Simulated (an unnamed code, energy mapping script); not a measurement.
# EuNiGe3: exchange couplings from total energies, part 2 of 2

How strongly do the moments of EuNiGe3 couple under PBEsol+U (6 eV)? The plan is to run several orders and fit a Heisenberg model.

PBEsol with U = 6 eV on Eu f, ortho-atomic projectors; plane waves, U on orthogonalised atomic orbitals unless named otherwise, collinear spin, no spin–orbit coupling.

So far. Step 8 (Order 7: parallel, cell D of 15 atoms): The run ends ferromagnetic. For each magnetic atom its energy differs from the parallel run of the first cell by -0.03 meV, an error that one common reference would have brought in. Step 9 (Order 8: uncompensated ++−, cell D of 15 atoms): The run ends ferrimagnetic, 0.78 meV a magnetic atom below the parallel order of its cell (energies taken at zero occupation width, not the printed F).

## Step 10: Order 9: parallel, cell E of 15 atoms

This run holds the same structure in another cell (a 4.332 → 5.784 Å, c 12.084 → 9.686 Å, α 85.6 → 99.6°, β 79.7 → 99.6°, γ 68.0 → 116.1°).

Contents of input.yaml:

```yaml
crystal:
  lattice:
    - [2.16576158, -2.16576158, -4.90647987]
    - [2.16576158, -2.16576158, 4.90647987]
    - [-8.66304632, -4.33152316, 0.0]
  atoms:
    - { symbol: Eu, position: [0.331700343, 0.334966323, 0.666666667], spin: 7.0 }
    - { symbol: Eu, position: [0.665033677, 0.668299657, 0.333333333], spin: 7.0 }
    - { symbol: Eu, position: [0.99836701, 0.00163299, 0.0], spin: 7.0 }
    - { symbol: Ni, position: [0.987395653, 0.679271013, 0.666666667] }
    - { symbol: Ni, position: [0.320728987, 0.012604347, 0.333333333] }
    - { symbol: Ni, position: [0.65406232, 0.34593768, 0.0] }
    - { symbol: Ge, position: [0.25262709, 0.74737291, 0.5] }
    - { symbol: Ge, position: [0.585960423, 0.080706243, 0.166666667] }
    - { symbol: Ge, position: [0.919293757, 0.414039577, 0.833333333] }
    - { symbol: Ge, position: [0.75262709, 0.24737291, 0.5] }
    - { symbol: Ge, position: [0.085960423, 0.580706243, 0.166666667] }
    - { symbol: Ge, position: [0.419293757, 0.914039577, 0.833333333] }
    - { symbol: Ge, position: [0.750148823, 0.916517843, 0.666666667] }
    - { symbol: Ge, position: [0.083482157, 0.249851177, 0.333333333] }
    - { symbol: Ge, position: [0.41681549, 0.58318451, 0.0] }
magnetization:
  spin_polarized: true
kpoints:
  mp_grid: { grid: [9, 9, 9] }
hamiltonian:
  xc: pbesol
  hubbard:
    sites:
      - { species: Eu, l: f, u_eff: 6.0 }
      - { site: 0, l: f, u_eff: 6.0, starting_ns: [{ spin: up, occupation_matrix: eu1_major }, { spin: down, occupation_matrix: eu1_minor }] }
      - { site: 1, l: f, u_eff: 6.0, starting_ns: [{ spin: up, occupation_matrix: eu1_major }, { spin: down, occupation_matrix: eu1_minor }] }
      - { site: 2, l: f, u_eff: 6.0, starting_ns: [{ spin: up, occupation_matrix: eu1_major }, { spin: down, occupation_matrix: eu1_minor }] }
    projectors: ortho-atomic
    occupation_matrices:
      eu1_major:
        matrix:
          - [0.991, 0.0, 0.0, 0.0, 0.0, 0.0, 0.0]
          - [0.0, 0.988, 0.0, 0.0, 0.0, -0.004, 0.0]
          - [0.0, 0.0, 0.988, 0.0, 0.0, 0.0, 0.004]
          - [0.0, 0.0, 0.0, 0.99, 0.0, 0.0, 0.0]
          - [0.0, 0.0, 0.0, 0.0, 0.986, 0.0, 0.0]
          - [0.0, -0.004, 0.0, 0.0, 0.0, 0.988, 0.0]
          - [0.0, 0.0, 0.004, 0.0, 0.0, 0.0, 0.988]
      eu1_minor:
        matrix:
          - [0.002, 0.0, 0.0, 0.0, 0.0, 0.0, 0.0]
          - [0.0, 0.002, 0.0, 0.0, 0.0, 0.0, 0.0]
          - [0.0, 0.0, 0.002, 0.0, 0.0, 0.0, 0.0]
          - [0.0, 0.0, 0.0, 0.003, 0.0, 0.0, 0.0]
          - [0.0, 0.0, 0.0, 0.0, 0.002, 0.0, 0.0]
          - [0.0, 0.0, 0.0, 0.0, 0.0, 0.002, 0.0]
          - [0.0, 0.0, 0.0, 0.0, 0.0, 0.0, 0.002]
scf:
  occupations: { method: fermi_dirac, width: 0.1 }
output:
  eigenvalues: true
```

Started as:

```sh
$ dft run input.yaml --threads 8 --pin off --max-ram 61440MiB --backend cuda --events-out ev --progress --plain --runs-dir out --max-vram 78GiB
```

The job ended after 16 s (1 × NVIDIA GB200 with 8 threads of Arm Neoverse V2, shared host; peak memory 3.1 GiB; 92 s of CPU time).

The run ends ferromagnetic. For each magnetic atom its energy differs from the parallel run of the first cell by -1.65 meV, an error that one common reference would have brought in.

## Step 11: Uncompensated ++− start in cell E (15 atoms)

This order reverses 2.67 of the 4 neighbours at 4.33 Å, 2.67 of the 8 neighbours at 5.78 Å and 1.33 of the 4 neighbours at 6.13 Å, counted for an average magnetic atom.

input.yaml, as its differences from that of step 10:

```diff
@@ -8,3 +8,3 @@
     - { symbol: Eu, position: [0.665033677, 0.668299657, 0.333333333], spin: 7.0 }
-    - { symbol: Eu, position: [0.99836701, 0.00163299, 0.0], spin: 7.0 }
+    - { symbol: Eu, position: [0.99836701, 0.00163299, 0.0], spin: -7.0 }
     - { symbol: Ni, position: [0.987395653, 0.679271013, 0.666666667] }
@@ -32,3 +32,3 @@
       - { site: 1, l: f, u_eff: 6.0, starting_ns: [{ spin: up, occupation_matrix: eu1_major }, { spin: down, occupation_matrix: eu1_minor }] }
-      - { site: 2, l: f, u_eff: 6.0, starting_ns: [{ spin: up, occupation_matrix: eu1_major }, { spin: down, occupation_matrix: eu1_minor }] }
+      - { site: 2, l: f, u_eff: 6.0, starting_ns: [{ spin: up, occupation_matrix: eu1_minor }, { spin: down, occupation_matrix: eu1_major }] }
     projectors: ortho-atomic
```

Elapsed: 17 s, on 1 × NVIDIA GB200 with 8 threads; peak memory 3.1 GiB; 96 s of CPU time.

The run ends ferrimagnetic, 0.46 meV a magnetic atom above the parallel order of its cell (energies taken at zero occupation width, not the printed F).

## Step 12: The fit

Each energy difference is a sum of couplings weighted by the pairs that the order reverses. A few near shells are fitted to the differences by least squares. Energies are those extrapolated to zero occupation width, not the free energies F.

The orders side by side; each is measured from the parallel order in the same cell and on the same mesh:

| order | atoms | energy (meV a magnetic atom) | moments (μB) | moments kept as typed | opposed neighbours at 4.33, 5.78, 6.13 Å |
| --- | --- | --- | --- | --- | --- |
| parallel in cell A | 10 | 0.00 | 6.88 | yes | 0, 0, 0 |
| compensated +− in cell A | 10 | -0.34 | 6.89 | yes | 2, 4, 4 |
| parallel in cell B | 10 | 0.00 | 6.88 | yes | 0, 0, 0 |
| compensated +− in cell B | 10 | -1.55 | 6.89 | yes | 0, 8, 0 |
| parallel in cell C | 10 | 0.00 | 6.88 | yes | 0, 0, 0 |
| compensated +− in cell C | 10 | 1.16 | 6.88 | yes | 4, 4, 0 |
| parallel in cell D | 15 | 0.00 | 6.88 | yes | 0, 0, 0 |
| uncompensated ++− in cell D | 15 | -0.78 | 6.88 | yes | 1.33, 2.67, 2.67 |
| parallel in cell E | 15 | 0.00 | 6.88 | yes | 0, 0, 0 |
| uncompensated ++− in cell E | 15 | 0.46 | 6.88 | yes | 2.67, 2.67, 1.33 |

The Heisenberg fit (each pair counts twice, positive J is ferromagnetic):

| pair | distance (Å) | neighbours | J (meV) |
| --- | --- | --- | --- |
| Eu–Eu | 4.33 | 4 | 0.239 |
| Eu–Eu | 5.78 | 8 | -0.0969 |
| Eu–Eu | 6.13 | 4 | -0.0977 |

Adding the shell at 8.42 Å gives 0.25, -0.045, -0.090 and -0.026 meV.

Limits of this fit: it misses the energies by up to 0.38 meV, so no temperature is drawn; the parallel runs differ by 2.8 meV between cells, so mesh or basis is not converged.

## Step 13: Summary of results

```json
{
  "lowest order tried": "compensated +− in cell B",
  "largest fitted value, Eu–Eu at 4.33 Å": "0.239 meV"
}
```

In words: Of the orders tried, EuNiGe3 prefers the order “compensated +− in cell B” under PBEsol+U (6 eV), with 0 of 4 neighbours at 4.33 Å, 8 of 8 neighbours at 5.78 Å and 0 of 4 neighbours at 6.13 Å opposed. The largest fitted coupling is the Eu–Eu pair at 4.33 Å, ferromagnetic at 0.24 meV. The orders also reverse pairs at 8.42 and 8.66 Å, which are not fitted, so the fitted values hold their part too. With 5 differences for 3 couplings the fit misses by 0.38 meV at most, which is not small: farther shells, terms beyond the Heisenberg form or the mesh can cause that. In the fitted orders moments change by up to 0.11 % against the parallel run of the same cell, so their size stays put. Every order is gapless on its mesh at this level. In a metal exchange reaches farther, and a short model of fixed moments is less apt. The fit is in doubt: the parallel runs differ by 2.8 meV between cells, so mesh or basis is not converged. The couplings are then rough, the small ones most of all.

[Logs and program files are shortened in this print: banners, set-up blocks, solver, clock and traceback lines can be left out without a mark of their own.]

[Logs are printed without paths, hosts, clocks, repeated set-up lines and the standing remarks that a program may print on its own settings, such as how far it seeks lower states.]

[Hosts, paths, dates, database ids (printed as entryN), source tags and the programs' standing remarks are cut or masked in the printed files.]

[Where a cell is said to come from a database of computed structures, the database is the Materials Project.]
